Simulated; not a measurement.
Computed results, one entry a study.

## Lattice dynamics of LaSb (Fm-3m)

The structure is cubic, space group Fm-3m (No. 225). Conventional cell: a = 6.452 Å, b = 6.452 Å, c = 6.452 Å, α = 90.00°, β = 90.00°, γ = 90.00°. La has 6 Sb at 3.23 Å nearest. Nearest to Sb lie 6 La at 3.23 Å. Farther neighbours are not listed.

* method: DFT PBEsol, scalar-relativistic, plane waves, PAW; PAW set soft_1
* program: unnamed code
* settings of one run: cutoff 420 eV, 12×12×12 k-mesh, 4×4×4 q-mesh, Methfessel-Paxton occupations, smearing width 0.2 eV, PAW set soft 1
* cost: 2 runs, 5.3 min in all on 4 threads of Intel Xeon Platinum 8488C (Sapphire Rapids), shared host (the runs of this entry)
* notes: The program’s warnings: eigensolver not converged. With no gap, or one that is small against the smearing, the frequencies hang on the k mesh and the smearing, most of all near Kohn anomalies. A semilocal functional can close a gap that the real compound would have, so the metallic treatment may be an artefact of the level. Spin-orbit coupling is left out, which can matter for the heavy elements here. The PAW files were made for PBE and serve the other functionals too. A phonon run warned that its eigensolver left some bands unconverged in a pass. These are harmonic frequencies at zero temperature: anharmonic shifts, linewidths and thermal expansion are left out.
* space group (within 0.01 Å): Fm-3m
* volume per atom: 33.6 Å³
* electronic character: no gap on this mesh
* highest optical mode at the zone centre (no LO-TO term): 126 cm⁻¹
* lowest optical zone-centre mode: 126 cm⁻¹
* lowest mode on the q mesh (acoustic modes at Γ apart): 38.9 cm⁻¹
* highest frequency on the path or at a solved wavevector: 157 cm⁻¹
* zero-point energy per atom: 19.4 meV
* heat capacity at 300 K: 24.4 J/(mol atoms K)
* vibrational entropy at 300 K: 43.8 J/(mol atoms K)
* Debye temperature (second moment): 202 K
* imaginary modes on the 4×4×4 q mesh: none

The structure is a minimum as far as tested: no mode is imaginary at the 8 irreducible wavevectors of the 4×4×4 mesh, and the softest away from the acoustic zeros lies at 39 cm⁻¹. The optical modes at Γ form one degenerate level at 126 cm⁻¹.

[Hosts, paths, dates, database ids (printed as entryN), source tags and the programs' standing remarks are cut or masked in the printed files.]
